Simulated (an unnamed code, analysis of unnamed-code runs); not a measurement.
# A hop of O in LaScO3 (Pnma), charge +2, part 4 of 4

Wanted: path and barrier of a jump of O in LaScO3 (Pnma) at charge +2. The case: V_O hop (3.0 Å), in a cell of 40 host atoms with 1 O taken out.

unnamed code; plane-wave PAW DFT, PBE; nudged elastic band between two relaxed defect structures at fixed charge in a uniform background.

So far, barrier forward (eV): step 4 (nudged elastic band, charge +2) 1.03.

## Step 5: Single point at the top of the path, PBE

A single point at the top of the band gives the levels near the gap and the populations there.

This step: plane-wave PAW DFT, PBE; single point of a defect supercell on a structure of the PBE path.

qp2.top.probe/input.yaml

```yaml
crystal:
  lattice:
    - [0.0, 8.14383348, 5.69789441]
    - [5.83496955, 0.0, 5.69789441]
    - [5.83496955, 8.14383348, 0.0]
  atoms:
    - { symbol: La, position: [0.15429356, 0.85529783, 0.10137886] }
    - { symbol: La, position: [0.67369508, 0.37483039, 0.58247681] }
[... 3 atom lines left out ...]
    - { symbol: La, position: [0.62329968, 0.88506903, 0.60650524] }
    - { symbol: La, position: [0.33945941, 0.64662736, 0.41770597] }
[... 2 atom lines left out ...]
    - { symbol: Sc, position: [0.77644176, 0.24103229, 0.23022789] }
    - { symbol: Sc, position: [0.23018123, 0.24516183, 0.7585519] }
[... 6 atom lines left out ...]
    - { symbol: O, position: [0.84316832, 0.08200517, 0.40701128] }
    - { symbol: O, position: [0.11762612, 0.30613223, 0.63203215] }
[... 4 atom lines left out ...]
    - { symbol: O, position: [0.17125161, 0.52498339, 0.77070128] }
[... 1 atom line left out ...]
    - { symbol: O, position: [0.0371602, 0.18185865, 0.02595395] }
    - { symbol: O, position: [0.5149004, 0.67959984, 0.52883624] }
[... 4 atom lines left out ...]
    - { symbol: O, position: [0.29737444, 0.96680508, 0.75721972] }
[... 1 atom line left out ...]
    - { symbol: O, position: [0.48464083, 0.21114495, 0.65961441] }
[... 4 atom lines left out ...]
    - { symbol: O, position: [0.99885056, 0.72014305, 0.5681775] }
total_charge: 2
basis:
  ecutwfc: 420
  xc_grid: 2
hamiltonian:
  xc: pbe
kpoints:
  mp_grid: { grid: [1, 1, 1] }
scf:
  occupations: { method: fixed }
  max_iter: 60
output:
  forces: true
  eigenvalues: true
  eigenstates: { localisation: true }
  populations: true
  write_density: true
  write_potential: true
  volumetric_format: npy
  elf: true
checkpoint:
  write: "../qp2.top.probe.run"
  compress: false
  write_wavefunctions: false
  write_every: 100000
```

The run is started by

```bash
> dft run input.yaml --threads 4 --pin off --max-ram 7536MiB --backend cpu --events-out ev --progress --plain --runs-dir out
```

Numbers of over 12 decimals in the logs are rounded to 6 here.

Log:

```text
[...]
La: projections on atomic orbitals take those of the free atom [Kr 4d10] 4f0 5s2 5p6 5d1 6s2, of charge +0.00 (hamiltonian.pseudopotentials.projection_atoms); the dataset's partial waves leave at most 1.9e-5 of an orbital's norm unspanned inside its sphere
[...]
Crystal: 39 atoms, lattice volume = 541.517 Å³
Basis set: ecut = 420 eV, 10651 PW (Γ), exchange–correlation on 144×120×144 points (8 copies of the dense FFT grid, shifted against one another)
Bands: 195, of which v1, the nominal top of the filled ones, is band 156 counted from 1 (155 counted from 0)
Symmetry: 1 space group operations
[...]
k-points: 1
[...]
SCF iter   1: F=—  HF=-80239.021894 eV  |F-HF|=—  |Δ(HF+E_count)|=         —  Δρ=1.44e-2  dr2=1.14e0  ethr=1.77e-3  ⟨swp⟩=5.0  Hψ=692  notcnv=0  defer=37
[...]
atom  18  O      0.00351427     0.00340046     0.00364162
  atom  19  O      0.00124569     0.00413248     0.00214084
  [... 4 atoms left out ...]
  atom  24  O      0.00481809     0.00231897    -0.00053824
  [... 1 atom left out ...]
  atom  26  O      0.00021380     0.00315247    -0.00052549
  [... 5 atoms left out ...]
  atom  32  O     -0.00423905     0.00207657     0.00173760
  [... 1 atom left out ...]
  atom  34  O     -0.00105763     0.00106192     0.00289547
  [... 5 atoms left out ...]
  max |Σ_I F_I| component: 9.70e-5 eV/Å
--- Band table (eV) ---
[...]
--- Löwdin populations: 39 sites ---
  site symbol       q [e]
     0     La     10.0165
     1     La     10.0405
  [... 3 atoms left out ...]
     5     La      9.9899
  [... 3 atoms left out ...]
     9     Sc      9.8244
    10     Sc      9.8784
  [... 6 atoms left out ...]
    17      O      6.6249
    18      O      6.6326
  [... 4 atoms left out ...]
    23      O      6.6571
  [... 1 atom left out ...]
    25      O      6.5988
  [... 5 atoms left out ...]
    31      O      6.6314
  [... 1 atom left out ...]
    33      O      6.6025
  [... 5 atoms left out ...]
  spilling = 0.002662 (of n_electrons = 312.000000)
[key lines of the parts left out:]
SCF converged after 10 iterations
Free energy (F): -80238.733963 eV
Fermi energy:    9.673655 eV
```

Wall time 9.4 s (4 threads of Arm Neoverse N1, shared host); peak memory 0.79 GiB; 33 s of CPU time.

This step gave:

```yaml
free_energy: -80238.7340 eV
```

States next to the filling edge at the first k-point, on the run's own zero (eigenstates.tsv). The participation number counts the atoms that a state is spread over, of 39; bands count from 0.

```
spin  band  energy (eV)  occupation  participation  largest share on  share
both   150        9.385        2.00           20.9               O36   0.07
both   151        9.411        2.00           13.9               O28   0.15
both   152        9.460        2.00           15.6               O27   0.16
both   153        9.510        2.00           17.0               O37   0.14
both   154        9.615        2.00           18.6               O37   0.12
both   155        9.674        2.00           14.9               O18   0.16
both   156       13.204        0.00           13.6               La7   0.15
both   157       13.645        0.00           20.5               La7   0.09
both   158       13.761        0.00           21.0              Sc10   0.11
both   159       13.866        0.00           20.1               La7   0.11
both   160       13.932        0.00           15.4               La7   0.18
```

Under PBE at the zone centre alone, the highest filled state is spread over 15 of 39 atoms, and the lowest empty one, 3.53 eV above it, is spread over 14 of 39 atoms.

Löwdin populations of the atoms near the centre, and their excess over far atoms of the same element, which can also hold differences between inequivalent host sites (the log counts sites from 0):

```
atom  distance from the centre (Å)  electrons  excess
 O34                          0.46      6.603  -0.040
Sc11                          1.64      9.878   0.088
 La2                          2.39     10.040   0.054
 O24                          2.56      6.657   0.014
 O32                          2.74      6.631  -0.011
 La6                          2.90      9.990   0.003
 O18                          3.06      6.625  -0.018
 O26                          3.23      6.599  -0.044
```

Electrostatic potential energy in the ac plane at fractional y = 0.258, through the centre, with atoms of Sc and O within 0.45 Å of it. With pseudopotentials it is smooth inside the atoms' cores, unlike the true potential.

Ten even steps from '0' (-33 eV) to '9' (15 eV), each cell a mean:
```
8679998889999756999877789999
9988999999999999999865457899
9987778999999999999874224789
9986335799999999999986312478
9986100379999999999998642368
9997400037999999889999876568
9867730005875798777899998778
9732575214762158765678999999
9951168766785116863357899999
9996348988899635875335799999
9999889999999999997545689999
7999998999999999999876789986
1489987778999999999998889982
0038987556789999999999999995
5116987423578999988889999999
9767998631257899986667999999
8889999863246899986312689999
8777899987556899997300058999
8644578999877899998610005899
8631147899999999999862003789
9852014799977999999987434689
9975213689831489999999877788
6898644679950038999999999986
4589877788995115999888999998
```
Columns run along a (9.9 Å; values clipped at the 3rd and 97th percentile), rows up along c (10.0 Å). Atoms in or near the plane, at fractional coordinates: Sc at (0.78, 0.23), Sc at (0.23, 0.76), O at (0.12, 0.63), O at (0.03, 0.42), O at (0.48, 0.66), O at (0.47, 0.05).

Valence density in the ac plane at fractional y = 0.258, through the centre, with atoms of Sc and O within 0.45 Å of it. It is the smooth field of the valence electrons, not physical close to the nuclei.

Ten steps, logarithmic in the rise over the least value, from '0' (0.0 e/Å³) to '9' (7.0 e/Å³), each cell a mean:
```
5664211111123576422234431113
3454310000001234321245553211
1234431000000012211235665421
1125776311000000000124566532
2225899742221000000012456543
3434799974444211111111234443
4565579986566643333211112333
3688756786468874445432101112
2478864444347886445653211101
1246875321124676545665311111
2223555320001345433555422333
6421233321000122222344432356
9752223332100001111122222358
9985224554310000000112211247
7886423565531000011111211124
4666422456653100013443221112
2344321245654210014787521111
2444321123454310113799862111
3455431112333211112589985211
2456653223343210112258997421
2356665323566421112334676433
4335665433578752112333334445
6533455432479985211233222346
7753233321247997421233221235
```
Columns run along a (9.9 Å), rows up along c (10.0 Å). Atoms in or near the plane, at fractional coordinates: Sc at (0.78, 0.23), Sc at (0.23, 0.76), O at (0.12, 0.63), O at (0.03, 0.42), O at (0.48, 0.66), O at (0.47, 0.05).

ELF in the ac plane at fractional y = 0.258, through the centre, with atoms of Sc and O within 0.45 Å of it. It is the smooth field of the valence electrons, not physical close to the nuclei.

Ten even steps from '0' (0.02) to '9' (0.85), each cell a mean:
```
9997301210037999830134320026
5775310000003678730168874102
1111110000000133310048998510
0004665101210000000016999840
1214867721553100000001599961
3652662562687410110000147752
4897356573599851365200001321
4899844895389884379841000000
2698894243159888458995100000
0269998410027999636998400221
4115787520004788732799611577
9620233210001356520256521599
8973012321000012210012210489
6687215776410000000000000169
9889515899851000000000110027
5899722799995100004531011001
1235530269998300005987300000
3543110014787400001775740000
4898630001233200000374384000
2799984114542100012137776100
1379998415898620023422575123
6337999723898884113553111158
9742689831697588301234310279
9984136640279789720012210169
```
Columns run along a (9.9 Å), rows up along c (10.0 Å). Atoms in or near the plane, at fractional coordinates: Sc at (0.78, 0.23), Sc at (0.23, 0.76), O at (0.12, 0.63), O at (0.03, 0.42), O at (0.48, 0.66), O at (0.47, 0.05).

The distance between the highest filled and the lowest empty level goes from 3.26 eV at the start to 3.53 eV at the top.

## Step 6: Saddle search from image 2

A minimum-mode search from an image of the band needs no end points, and checks the top by another method.

This step: plane-wave PAW DFT, PBE; minimum-mode saddle search in a defect supercell, started from an image of the band.

qp2.saddle/input.yaml

```yaml
crystal:
  lattice:
    - [0.0, 8.14383348, 5.69789441]
    - [5.83496955, 0.0, 5.69789441]
    - [5.83496955, 8.14383348, 0.0]
  atoms:
    - { symbol: La, position: [0.15145247, 0.85944575, 0.10289685] }
    - { symbol: La, position: [0.67379147, 0.37316709, 0.58106688] }
    - { symbol: La, position: [0.35412402, 0.15026442, 0.3703672] }
    - { symbol: La, position: [0.86332815, 0.64849199, 0.89160368] }
    - { symbol: La, position: [0.13193325, 0.35484621, 0.12018616] }
    - { symbol: La, position: [0.62643881, 0.88044425, 0.60295089] }
    - { symbol: La, position: [0.34414406, 0.63640731, 0.42206109] }
    - { symbol: La, position: [0.84742837, 0.15393296, 0.88015839] }
    - { symbol: Sc, position: [0.24555727, 0.75055587, 0.75748775] }
    - { symbol: Sc, position: [0.76806705, 0.2408342, 0.24003714] }
    - { symbol: Sc, position: [0.23036285, 0.2455717, 0.75408729] }
    - { symbol: Sc, position: [0.74830472, 0.75993283, 0.25037269] }
    - { symbol: Sc, position: [0.00402834, 0.51363472, 0.49369661] }
    - { symbol: Sc, position: [0.50690423, -0.01929002, 0.01182049] }
    - { symbol: Sc, position: [0.00170582, -0.00346331, 0.49430169] }
    - { symbol: Sc, position: [0.50055734, 0.50874145, -0.00343326] }
    - { symbol: O, position: [0.29721073, 0.593949, 0.95169754] }
    - { symbol: O, position: [0.84817248, 0.0725111, 0.40629587] }
    - { symbol: O, position: [0.11177524, 0.30509543, 0.63717089] }
    - { symbol: O, position: [0.58008521, 0.81245301, 0.16849266] }
    - { symbol: O, position: [0.90356518, 0.68643509, 0.34439859] }
    - { symbol: O, position: [0.19294444, 0.90651485, 0.55441657] }
    - { symbol: O, position: [0.69182088, 0.40034954, 0.06182599] }
    - { symbol: O, position: [0.1721982, 0.52211822, 0.77659602] }
    - { symbol: O, position: [0.65426897, 0.03117251, 0.29384375] }
    - { symbol: O, position: [0.03481679, 0.18505684, 0.02752955] }
    - { symbol: O, position: [0.51617809, 0.67937024, 0.53041228] }
    - { symbol: O, position: [0.28906091, 0.51913543, 0.27755864] }
    - { symbol: O, position: [0.76569424, 0.03480244, 0.76378299] }
    - { symbol: O, position: [0.02529965, 0.27877131, 0.42462008] }
    - { symbol: O, position: [0.50824737, 0.79328994, 0.92029634] }
    - { symbol: O, position: [0.29984666, 0.96582827, 0.7621113] }
    - { symbol: O, position: [0.80407784, 0.47395914, 0.24532367] }
    - { symbol: O, position: [0.49555201, 0.24451084, 0.58974753] }
    - { symbol: O, position: [0.95420071, 0.82888217, 0.97035385] }
    - { symbol: O, position: [0.23030858, 1.00589966, 0.2025681] }
    - { symbol: O, position: [0.73909864, 0.46966209, 0.73012547] }
    - { symbol: O, position: [0.47161922, 0.23624232, 0.04981213] }
    - { symbol: O, position: [1.00135034, 0.71705862, 0.56947157] }
total_charge: 2
basis:
  ecutwfc: 420
  xc_grid: 2
hamiltonian:
  xc: pbe
kpoints:
  mp_grid: { grid: [1, 1, 1] }
scf:
  occupations: { method: fixed }
  max_iter: 60
output:
  forces: true
saddle:
  mode_guess:
    - [-0.0403, 0.0244, -0.0213]
    - [0.0461, 0.0258, 0.0236]
[... 3 atom lines left out ...]
    - [0.1232, -0.0455, 0.0535]
    - [0.0776, -0.1169, 0.0455]
[... 2 atom lines left out ...]
    - [-0.0857, 0.0113, 0.0797]
    - [0.039, 0.0561, -0.0142]
[... 6 atom lines left out ...]
    - [0.0043, -0.0266, 0.064]
    - [-0.0563, 0.0115, 0.0817]
[... 4 atom lines left out ...]
    - [-0.012, -0.1064, 0.004]
[... 1 atom line left out ...]
    - [-0.0297, -0.0018, -0.0192]
    - [-0.0054, -0.0553, -0.0211]
[... 4 atom lines left out ...]
    - [-0.0067, -0.0819, -0.0633]
[... 1 atom line left out ...]
    - [0.2394, 0.7788, -0.3887]
[... 4 atom lines left out ...]
    - [0.0076, -0.0346, 0.0176]
  f_tol: 0.05
  max_steps: 30
  order_check: false
  dr2_threshold: 1.0e-08
```

Log:

```text
[...]
Warning: saddle: disabling space-group detection — the unstable mode generally breaks the start geometry's symmetry, and a symmetrised force would hide it, so no spatial operation reduces the k-mesh or symmetrises the density; [...]
[...]
saddle search: every force call converges dr2 to 1.0e-8 eV
Crystal: 39 atoms, lattice volume = 541.517 Å³
Basis set: ecut = 420 eV, 10651 PW (Γ), exchange–correlation on 144×120×144 points (8 copies of the dense FFT grid, shifted against one another)
Bands: 195, of which v1, the nominal top of the filled ones, is band 156 counted from 1 (155 counted from 0)
Symmetry: 1 space group operations
k-points: 1
[...]
SCF iter   1: F=—  HF=-80239.294642 eV  |F-HF|=—  |Δ(HF+E_count)|=         —  Δρ=1.42e-2  dr2=1.12e0  ethr=1.77e-3  ⟨swp⟩=6.0  Hψ=675  notcnv=0  defer=37
[...]
- { symbol: O, position: [0.843174, 0.082719, 0.406220] }
    - { symbol: O, position: [0.117933, 0.306200, 0.630971] }
    - { symbol: O, position: [0.579078, 0.819117, 0.165723] }
    - { symbol: O, position: [0.904486, 0.686502, 0.342437] }
    - { symbol: O, position: [0.190098, 0.907978, 0.554241] }
    - { symbol: O, position: [0.693573, 0.399847, 0.058945] }
    - { symbol: O, position: [0.171086, 0.524815, 0.770526] }
[...]
- { symbol: O, position: [0.229757, 1.002723, 0.203851] }
    - { symbol: O, position: [0.741671, 0.466845, 0.729452] }
    - { symbol: O, position: [0.469028, 0.237964, 0.049117] }
    - { symbol: O, position: [0.999357, 0.720165, 0.566992] }
  unstable mode:
  mode_guess:
    - [-0.06324227, 0.00241746, -0.00328941]
    - [0.00284162, -0.00527695, -0.01514977]
    - [-0.01911189, -0.01343451, -0.01867096]
    - [0.02583611, -0.03222443, 0.03023981]
    - [-0.03359970, 0.01185823, 0.02404374]
[...]
- [-0.01715010, 0.00955223, -0.04823250]
    - [-0.03845716, -0.00683304, -0.00868461]
    - [0.01768102, -0.04067900, -0.01564626]
    - [0.01185329, -0.05977714, -0.00103001]
[key lines of the parts left out:]
SCF converged after 8 iterations
Free energy (F): -80238.734081 eV
Fermi energy:    9.674696 eV
```

The job ended after 4.1 min (4 threads; peak memory 0.79 GiB).

This step gave:

```yaml
free_energy: -80238.7341 eV
barrier_forward: 1.031 eV
barrier_of_band: 1.031 eV
```

This gives 1.031 eV against the band's 1.031 eV: both methods end at the same energy.

## Step 7: Outcome

```yaml
barrier_forward: 1.03 eV
barrier_backward: 0.87 eV
end_less_start: 0.16 eV
hop_length: 2.77 Å
band_iterations_as_the_log_counts_them: 15
saddle_search_from_image_2: 1.03 eV
```

The top of the band lies 1.03 eV above the start and 0.87 eV above the end. With an assumed prefactor of 1e13 per second it gives one hop a second along this one path at about 400 K; whether such hops link up through the crystal wasn't checked. At the top O34 stands 1.95 Å from its nearest Sc, 0.15 Å closer than at the start. No image-charge correction is applied; it largely cancels along a path if the charge stays localised alike. Keep in mind: sampling at the zone centre alone can move energies of charged and open-shell states by tenths of an eV or more in cells of this size; periodic copies of the defect are only 8.2 Å apart; spin–orbit coupling, which can matter with heavy atoms, is left out.

[Logs are printed without paths, hosts, clocks, repeated set-up lines and the standing remarks that a program may print on its own settings, such as how far it seeks lower states.]

[Hosts, paths, dates, database ids (printed as entryN), source tags and the programs' standing remarks are cut or masked in the printed files.]
